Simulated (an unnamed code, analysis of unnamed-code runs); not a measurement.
## LiF (Fm-3m): V_Li, q = −1

How does the lattice of LiF (Fm-3m) respond to V_Li at charge −1, and which states lie at the filling edge? The model is a cell of 64 host atoms with 1 Li taken out.

Method: plane-wave PAW DFT, r2SCAN; relaxation and single points of a defect supercell at fixed charge in a uniform background, in the unnamed code.

**1. Set-up**

The cell holds 63 atoms: 31 Li and 32 F. Its edges and angles: a = 7.979 Å, b = 7.979 Å, c = 7.979 Å, α = 90.0°, β = 90.0°, γ = 90.0°. It derives from LiF (space group Fm-3m). Nearest the centre at fractional (0.500, 0.500, 0.500): F31 at 1.99 Å, F62 at 1.99 Å, F61 at 1.99 Å, F60 at 1.99 Å, F53 at 1.99 Å, F46 at 1.99 Å, Li19 at 2.82 Å, Li12 at 2.82 Å. The cell carries charge −1.

Screening for the image-charge correction: ε∞ = 2.09, ε0 = 9.00, computed on the host (DFPT, PBEsol, on the r2SCAN cell), and a cell off the functional's own equilibrium shifts the ionic part.

The cell's shortest repeat is 8.0 Å.

**2. Geometry, r2SCAN**

Each atom starts 0.05 Å or so off its site in a random direction: a symmetric start keeps its symmetry, and would miss off-centre moves and Jahn–Teller distortions. Forces are taken at the zone centre alone. The cell holds 1 electron more than the neutral one, with a uniform background that keeps it neutral on the whole.

Contents of qm1.relax_smeared/input.yaml:

```yaml
crystal:
  lattice:
    - [7.97926893, 0.0, 0.0]
    - [0.0, 7.97926893, 0.0]
    - [0.0, 0.0, 7.97926893]
  atoms:
    - { symbol: Li, position: [0.0, 0.0, 0.0] }
    - { symbol: Li, position: [0.0, 0.25, 0.25] }
    - { symbol: Li, position: [0.25, 0.0, 0.25] }
    - { symbol: Li, position: [0.25, 0.25, 0.0] }
    - { symbol: F, position: [0.0, 0.0, 0.25] }
    - { symbol: F, position: [0.0, 0.25, 0.0] }
    - { symbol: F, position: [0.25, 0.0, 0.0] }
    - { symbol: F, position: [0.25, 0.25, 0.25] }
    - { symbol: Li, position: [0.0, 0.0, 0.5] }
    - { symbol: Li, position: [0.0, 0.25, 0.75] }
    - { symbol: Li, position: [0.25, 0.0, 0.75] }
    - { symbol: Li, position: [0.25, 0.25, 0.5] }
    - { symbol: F, position: [0.0, 0.0, 0.75] }
    - { symbol: F, position: [0.0, 0.25, 0.5] }
    - { symbol: F, position: [0.25, 0.0, 0.5] }
    - { symbol: F, position: [0.25, 0.25, 0.75] }
    - { symbol: Li, position: [0.0, 0.5, 0.0] }
    - { symbol: Li, position: [0.0, 0.75, 0.25] }
    - { symbol: Li, position: [0.25, 0.5, 0.25] }
    - { symbol: Li, position: [0.25, 0.75, 0.0] }
    - { symbol: F, position: [0.0, 0.5, 0.25] }
    - { symbol: F, position: [0.0, 0.75, 0.0] }
    - { symbol: F, position: [0.25, 0.5, 0.0] }
    - { symbol: F, position: [0.25, 0.75, 0.25] }
    - { symbol: Li, position: [0.0, 0.5, 0.5] }
    - { symbol: Li, position: [0.0, 0.75, 0.75] }
    - { symbol: Li, position: [0.25, 0.5, 0.75] }
    - { symbol: Li, position: [0.25, 0.75, 0.5] }
    - { symbol: F, position: [0.0, 0.5, 0.75] }
    - { symbol: F, position: [0.0, 0.75, 0.5] }
    - { symbol: F, position: [0.25, 0.5, 0.5] }
    - { symbol: F, position: [0.25, 0.75, 0.75] }
    - { symbol: Li, position: [0.5, 0.0, 0.0] }
    - { symbol: Li, position: [0.5, 0.25, 0.25] }
    - { symbol: Li, position: [0.75, 0.0, 0.25] }
    - { symbol: Li, position: [0.75, 0.25, 0.0] }
    - { symbol: F, position: [0.5, 0.0, 0.25] }
    - { symbol: F, position: [0.5, 0.25, 0.0] }
    - { symbol: F, position: [0.75, 0.0, 0.0] }
    - { symbol: F, position: [0.75, 0.25, 0.25] }
    - { symbol: Li, position: [0.5, 0.0, 0.5] }
    - { symbol: Li, position: [0.5, 0.25, 0.75] }
    - { symbol: Li, position: [0.75, 0.0, 0.75] }
    - { symbol: Li, position: [0.75, 0.25, 0.5] }
    - { symbol: F, position: [0.5, 0.0, 0.75] }
    - { symbol: F, position: [0.5, 0.25, 0.5] }
    - { symbol: F, position: [0.75, 0.0, 0.5] }
    - { symbol: F, position: [0.75, 0.25, 0.75] }
    - { symbol: Li, position: [0.5, 0.5, 0.0] }
    - { symbol: Li, position: [0.5, 0.75, 0.25] }
    - { symbol: Li, position: [0.75, 0.5, 0.25] }
    - { symbol: Li, position: [0.75, 0.75, 0.0] }
    - { symbol: F, position: [0.5, 0.5, 0.25] }
    - { symbol: F, position: [0.5, 0.75, 0.0] }
    - { symbol: F, position: [0.75, 0.5, 0.0] }
    - { symbol: F, position: [0.75, 0.75, 0.25] }
    - { symbol: Li, position: [0.5, 0.75, 0.75] }
    - { symbol: Li, position: [0.75, 0.5, 0.75] }
    - { symbol: Li, position: [0.75, 0.75, 0.5] }
    - { symbol: F, position: [0.5, 0.5, 0.75] }
    - { symbol: F, position: [0.5, 0.75, 0.5] }
    - { symbol: F, position: [0.75, 0.5, 0.5] }
    - { symbol: F, position: [0.75, 0.75, 0.75] }
  host:
    repeats: [2, 2, 2]
    atoms:
      - { symbol: Li, position: [0.0, 0.0, 0.0] }
      - { symbol: Li, position: [0.0, 0.5, 0.5] }
      # ... 6 more atoms of the perfect host
total_charge: -1
basis:
  ecutwfc: 500
  xc_grid: 2
hamiltonian:
  xc: r2scan
kpoints:
  mp_grid: { grid: [1, 1, 1] }
scf:
  occupations: { method: fermi_dirac, width: 0.01 }
  max_iter: 60
output:
  forces: true
  charged_corrections:
    epsilon: 2.09
    static_epsilon: 9.0
    defect_position: [0.5, 0.5, 0.5]
relax:
  f_tol: 0.01
  max_steps: 80
  random_displacement: { amplitude: 0.05, seed: 6267 }
checkpoint:
  write: "../qm1.relax_smeared.run"
  compress: false
  write_wavefunctions: true
  write_every: 100000
```

Run with:

```
> dft run input.yaml --threads 4 --pin off --max-ram 14131MiB --backend cpu --events-out ev --progress --plain --runs-dir out
```

Numbers of over 12 decimals in the logs are rounded to 6 here.

Output:

```text
[... repeated set-up lines and file paths are left out, and long positions are rounded to six places ...]
Engine: dft, aarch64-unknown-linux-gnu
Pseudopotentials: kind: paw
Pseudopotential: Li, paw, valence charge 3, recommended cutoff 500 eV (meta_gga), Li.paw
Pseudopotential: F, paw, valence charge 7, recommended cutoff 500 eV (meta_gga), F.paw
Functional definition: r2SCAN
  parameter k0 = 0.174
  parameter k1 = 0.065
  parameter a1 = 4.9479
  exchange = r2scan_x(k0 = k0, k1 = k1, a1 = a1)
  correlation = r2scan_c
Crystal: 63 atoms, lattice volume = 508.030 Å³
Basis set: ecut = 500 eV, 12965 PW (Γ), exchange–correlation on 120×120×120 points (8 copies of the dense FFT grid, shifted against one another)
Bands: 222, of which v1, the nominal top of the filled ones, is band 159 counted from 1 (158 counted from 0)
Symmetry: 1 space group operations
k-points: 1
Non-local potential: Li, projectors of the file, l = 0: 3, l = 1: 2, l = 2: 1
Non-local potential: F, projectors of the file, l = 0: 2, l = 1: 2, l = 2: 1
PAW form: soft (Blöchl's): semilocal exchange-correlation on the pseudo side does not see the compensation charge
PAW frozen core: F, regenerated for the run's functional (the file was generated under x = pbe(κ = 0.804, μ = 0.219515), c = pbe(β = 0.066725))
PAW one-centre angular grid: Li, 302 points (default); XC on 327 of its mesh's 2665 points in the sphere
PAW one-centre angular grid: F, 302 points (default); XC on 160 Gauss nodes
Initial density: superposition of atomic densities (neutral atoms scaled as one to the charged cell's electrons: chi_scale 0, normalization atom), corrected by the library's trained network
Initial wavefunctions: pseudopotential atomic-orbital guess
Functional: x = r2scan, c = r2scan; τ floored in thin density (d = 2e-4 eV/Å³)
SCF iter   1: F=—  HF=-32370.724019 eV  |F-HF|=—  |Δ(HF+E_count)|=         —  Δρ=5.45e-3  dr2=6.22e-2  dr2_τ=1.01e0  ethr=1.77e-3  ⟨swp⟩=6.0  Hψ=958  notcnv=0  defer=35
preconditioner: auto → Resta (q_TF=auto, 2.523 Å⁻¹)  ε∞=2.4  [insulator: Δε(μ)=9.236 eV  Ē_g=21.996 eV  σ=0.010 eV  W_gap=1.00  n_scr=146 (ndim 8)  ℏωp=26.4 eV  f_vac=0.003  D(μ)=0.00/eV (n_scr^D=0)  ε∞_Penn≈2.4]
SCF iter   2: F=—  HF=-32372.195082 eV  |F-HF|=—  |Δ(HF+E_count)|=    1.47e0  Δρ=3.16e-3  dr2=2.66e-2  dr2_τ=3.37e-3  ethr=1.96e-5  ⟨swp⟩=3.0  Hψ=425  notcnv=0  defer=58
SCF iter   3: F=—  HF=-32372.188108 eV  |F-HF|=—  |Δ(HF+E_count)|=   6.97e-3  Δρ=8.39e-4  dr2=1.90e-3  dr2_τ=2.02e-4  ethr=8.36e-6  ⟨swp⟩=2.0  Hψ=265  notcnv=0  defer=58
SCF iter   4: F=—  HF=-32372.188764 eV  |F-HF|=—  |Δ(HF+E_count)|=   6.56e-4  Δρ=1.95e-4  dr2=5.61e-5  dr2_τ=2.91e-5  ethr=5.98e-7  ⟨swp⟩=2.0  Hψ=297  notcnv=0  defer=58
SCF iter   5: F=—  HF=-32372.189040 eV  |F-HF|=—  |Δ(HF+E_count)|=   2.76e-4  Δρ=6.74e-5  dr2=1.18e-5  dr2_τ=2.22e-6  ethr=1.76e-8  ⟨swp⟩=2.0  Hψ=328  notcnv=0  defer=58
SCF iter   6: F=-32372.189049 eV  HF=-32372.189049 eV  |F-HF|=7.72e-8  |Δ(HF+E_count)|=   8.48e-6  Δρ=1.40e-5  dr2=5.57e-7  dr2_τ=7.09e-8  ethr=7.86e-10  ⟨swp⟩=4.0  Hψ=635  notcnv=0
SCF 1 converged in 6 iterations: F = -32372.189049 eV  dr2 = 5.57e-7
  greatest PAW one-centre occupation: 0.999 electrons in one spin orbital (limit 2), on the Li atom at site 35 (counted from 0), in its partial waves of l = 0
relax step   1: F+E_penalty+E_count = -32372.18904884 eV  Δ(F+E_penalty+E_count) = +0.000e0 eV  max|allowed force component| = 1.243e0 eV/Å  Δτ_max = 0.0000 Å  (6 SCF iters, dr2 threshold 2.50e-6 eV, accepted)
[... the SCF cycles and remarks between the steps are left out from here to the last step ...]
relax step   2: F+E_penalty+E_count = -32373.01243074 eV  Δ(F+E_penalty+E_count) = -8.234e-1 eV  max|allowed force component| = 5.176e-1 eV/Å  Δτ_max = 0.0969 Å  (6 SCF iters, dr2 threshold 9.66e-5 eV, accepted)
relax step   3: F+E_penalty+E_count = -32373.37740404 eV  Δ(F+E_penalty+E_count) = -3.650e-1 eV  max|allowed force component| = 4.659e-2 eV/Å  Δτ_max = 0.1032 Å  (6 SCF iters, dr2 threshold 1.67e-5 eV, accepted)
relax step   4: F+E_penalty+E_count = -32373.38280309 eV  Δ(F+E_penalty+E_count) = -5.399e-3 eV  max|allowed force component| = 2.015e-3 eV/Å  Δτ_max = 0.0134 Å  (7 SCF iters, dr2 threshold 1.36e-7 eV, accepted)
iter 1 solved again at ethr=1.31e-11 eV; its pass at ethr=3.10e-3 eV (dr2=4.16e-8 eV) is discarded
SCF iter   1: F=—  HF=-32373.382803 eV  |F-HF|=—  |Δ(HF+E_count)|=         —  Δρ=4.19e-6  dr2=4.17e-8  dr2_τ=4.77e-9  ethr=1.31e-11  ⟨swp⟩=1.0  Hψ=619  notcnv=0  defer=58
SCF iter   2: F=-32373.382803 eV  HF=-32373.382803 eV  |F-HF|=5.06e-10  |Δ(HF+E_count)|=   7.06e-9  Δρ=1.11e-6  dr2=2.31e-9  dr2_τ=8.04e-10  ethr=1.31e-11  ⟨swp⟩=3.0  Hψ=487  notcnv=0
SCF 5 converged in 2 iterations: F = -32373.382803 eV  dr2 = 2.31e-9
relax step   5: F+E_penalty+E_count = -32373.38280311 eV  Δ(F+E_penalty+E_count) = -1.855e-8 eV  max|allowed force component| = 2.021e-3 eV/Å  Δτ_max = 0.0000 Å  (2 SCF iters, accepted)
NSCF: frozen V_eff on 1 k-points
the band table was solved once a step of the walk had ended and its energy, with any forces and stress, was formed, with the checks that follow a solve (996 applications of the Hamiltonian). They found nothing against the state; [...]
iter 1 solved again at ethr=1.00e-12 eV; its pass at ethr=3.10e-3 eV (dr2=2.31e-9 eV) is discarded
SCF iter   1: F=—  HF=-32373.382803 eV  |F-HF|=—  |Δ(HF+E_count)|=         —  Δρ=1.11e-6  dr2=2.31e-9  dr2_τ=8.02e-10  ethr=1.00e-12  ⟨swp⟩=2.0  Hψ=778  notcnv=0
SCF iter   2: F=-32373.382803 eV  HF=-32373.382803 eV  |F-HF|=3.46e-10  |Δ(HF+E_count)|=  5.09e-10  Δρ=5.62e-7  dr2=6.40e-10  dr2_τ=9.03e-11  ethr=1.00e-12  ⟨swp⟩=2.0  Hψ=385  notcnv=0
SCF 6 converged in 2 iterations: F = -32373.382803 eV  dr2 = 6.40e-10
NSCF: frozen V_eff on 1 k-points
the band table was solved once a step of the walk had ended and its energy, with any forces and stress, was formed, with the checks that follow a solve (746 applications of the Hamiltonian). They found nothing against the state; [...]
SCF converged after 2 iterations
Free energy (F): -32373.382803 eV
Harris-Foulkes:  -32373.382803 eV  (|F-HF|=3.46e-10)
Internal energy: -32373.382803 eV  (E = F + TS)
E sigma→0 (E₀):  -32373.382803 eV
Fermi energy:    5.677570 eV
--- Per-component energies (eV) ---
  E_band       = -3999.485706
  E_kinetic    = 7430.222517
  E_local      = -20466.320196  (includes V_loc(G=0)·N_el)
  E_nonlocal   = 1305.472820
  E_hartree    = 7205.474607
  E_xc         = -2913.308215
  E_vxc        = -4261.638903  (∫ρ·V_xc dr)
  E_paw        = -7183.168577  (= ΣΔE_a)
  E_vpaw       = -2727.211720  (= ΣTr[D̂ρ^β])
  E_aug_tail   = 0.034966  (compensation charges beyond the density's cutoff)
  E_vtau       = 309.005523  (kinetic-family band-sum trace: ∫τ·v_τ [+ j·A + Jᵃ·Aᵃ] dr)
  E_ewald      = -17750.786196
  E_core_change = -1.004529  (= ΣΔE_core)
  E_smearing   = -0.000000  (= −TS)
  E_closure    = -0.000000  (closes the sum)
  E_deformation_potential = -15.691253  (in the stress; not in F)
  Σ components = -32373.382803   (vs F -32373.382803, Δ=0.00e0)
--- Forces (eV/Å), atoms counted from 1 ---
  atom   1  Li     0.00000770    -0.00001831    -0.00011549
  atom   2  Li     0.00000645     0.00077227    -0.00009763
  [... 9 atoms left out ...]
  atom  12  Li     0.00007840     0.00059455    -0.00031796
  [... 6 atoms left out ...]
  atom  19  Li    -0.00007616    -0.00004949    -0.00036931
  [... 11 atoms left out ...]
  atom  31  F     -0.00201282     0.00060735    -0.00036448
  [... 10 atoms left out ...]
  atom  42  Li     0.00023273    -0.00058856     0.00010178
  [... 1 atom left out ...]
  atom  44  Li    -0.00025746     0.00014697     0.00024150
  [... 1 atom left out ...]
  atom  46  F      0.00019324    -0.00167922    -0.00029934
  [... 6 atoms left out ...]
  atom  53  F     -0.00024237     0.00000744    -0.00191602
  [... 6 atoms left out ...]
  atom  60  F      0.00015180     0.00037254     0.00166481
  atom  61  F     -0.00041615     0.00170185     0.00066754
  atom  62  F      0.00195109     0.00013094     0.00011917
  [... 1 atom left out ...]
  max |Σ_I F_I| component: 7.81e-3 eV/Å
--- Charged-cell corrections in eV (Makov–Payne, q = -1.000 e, ε = 9.000) ---
  F (periodic)     = -32373.382803  (uncorrected; the corrections below are reported, never added to it)
  E_corr1          = +0.284460  (monopole, q²α_M/2εL)
  F Makov-Payne    = -32373.098343  (F + E_corr1; no measured alignment; for a localised charge, not one spread in a band: unchecked)
  no potential alignment in this run, which stands beside a crystal: run the host's input off dft write-host-input, and read the two finished runs by dft place-levels (neither reads a slab, a wire or a sheet, whose cell leaves a vacuum)
--- Band table (eV) ---
  k-point 0: bands = ["-41.5245", "-41.5037", "-41.5036", "-41.5035", [... 214 left out ...] "19.4686", "19.4841", "19.6810", "19.6811"]
--- Relaxed structure (5 steps of the walk, 5 accepted, 0 SCFs on fresh bases) ---
  F+E_penalty+E_count = -32373.38280311 eV   max|allowed force component| = 2.021e-3 eV/Å
  atoms:
    - { symbol: Li, position: [0.000363, -0.000577, 0.000306] }
    - { symbol: Li, position: [0.000359, 0.251327, 0.252246] }
    [... 9 atoms left out ...]
    - { symbol: Li, position: [0.257953, 0.257033, 0.500309] }
    [... 6 atoms left out ...]
    - { symbol: Li, position: [0.257961, 0.499423, 0.257920] }
    [... 11 atoms left out ...]
    - { symbol: F, position: [0.236879, 0.499436, 0.500288] }
    [... 10 atoms left out ...]
    - { symbol: Li, position: [0.500354, 0.257095, 0.742662] }
    [... 1 atom left out ...]
    - { symbol: Li, position: [0.742743, 0.257050, 0.500286] }
    [... 1 atom left out ...]
    - { symbol: F, position: [0.500341, 0.236006, 0.500295] }
    [... 6 atoms left out ...]
    - { symbol: F, position: [0.500354, 0.499454, 0.236822] }
    [... 6 atoms left out ...]
    - { symbol: F, position: [0.500344, 0.499454, 0.763737] }
    - { symbol: F, position: [0.500360, 0.762943, 0.500274] }
    - { symbol: F, position: [0.763796, 0.499462, 0.500279] }
    [... 1 atom left out ...]
```

Elapsed: 27 s, on 4 threads of Arm Neoverse V2, shared host; peak memory 0.85 GiB.

Step by step:

| step | energy less that of the first step (eV) | largest force component (eV/Å) |
| --- | --- | --- |
| 1 | 0.0000 | 1.2432 |
| 2 | -0.8234 | 0.5176 |
| 3 | -1.1884 | 0.0466 |
| 4 | -1.1938 | 0.0020 |
| 5 | -1.1938 | 0.0020 |

The atoms that moved most (Å, from the sites as typed, ahead of the random displacement, the mean shift of all atoms taken out):

| atom | dx | dy | dz | length |
| --- | --- | --- | --- | --- |
| F61 | 0.000 | 0.108 | 0.000 | 0.108 |
| F31 | -0.108 | 0.000 | 0.000 | 0.108 |
| F53 | 0.000 | 0.000 | -0.107 | 0.107 |
| F60 | 0.000 | 0.000 | 0.107 | 0.107 |
| F62 | 0.107 | 0.000 | 0.000 | 0.107 |
| F46 | 0.000 | -0.107 | 0.000 | 0.107 |
| Li58 | -0.061 | 0.000 | -0.061 | 0.086 |
| Li50 | 0.000 | -0.061 | 0.061 | 0.086 |

The largest force component ends at 0.0020 eV/Å, within the tolerance of 0.01 eV/Å. The energy fell by 1.19 eV, counted from the randomly displaced start.

Neighbours of the ideal centre at the end:

| atom | distance (Å) |
| --- | --- |
| F61 | 2.098 |
| F31 | 2.100 |
| F53 | 2.100 |
| F60 | 2.104 |
| F62 | 2.105 |
| F46 | 2.106 |
| Li28 | 2.730 |
| Li50 | 2.730 |
| Li19 | 2.731 |
| Li57 | 2.734 |
| Li59 | 2.734 |
| Li27 | 2.734 |
| Li51 | 2.735 |
| Li34 | 2.736 |
| Li12 | 2.737 |
| Li58 | 2.738 |

(Continued in part 2 of 2.)

[Logs are printed without paths, hosts, clocks, repeated set-up lines and the standing remarks that a program may print on its own settings, such as how far it seeks lower states.]

[Hosts, paths, dates, database ids (printed as entryN), source tags and the programs' standing remarks are cut or masked in the printed files.]

[A defect's name tells the site on which it was built; relaxed atoms can leave that site.]

[For some hosts the program warned that the k-mesh of the response run may be too coarse for force constants and the static dielectric constant; such warnings are not shown here.]
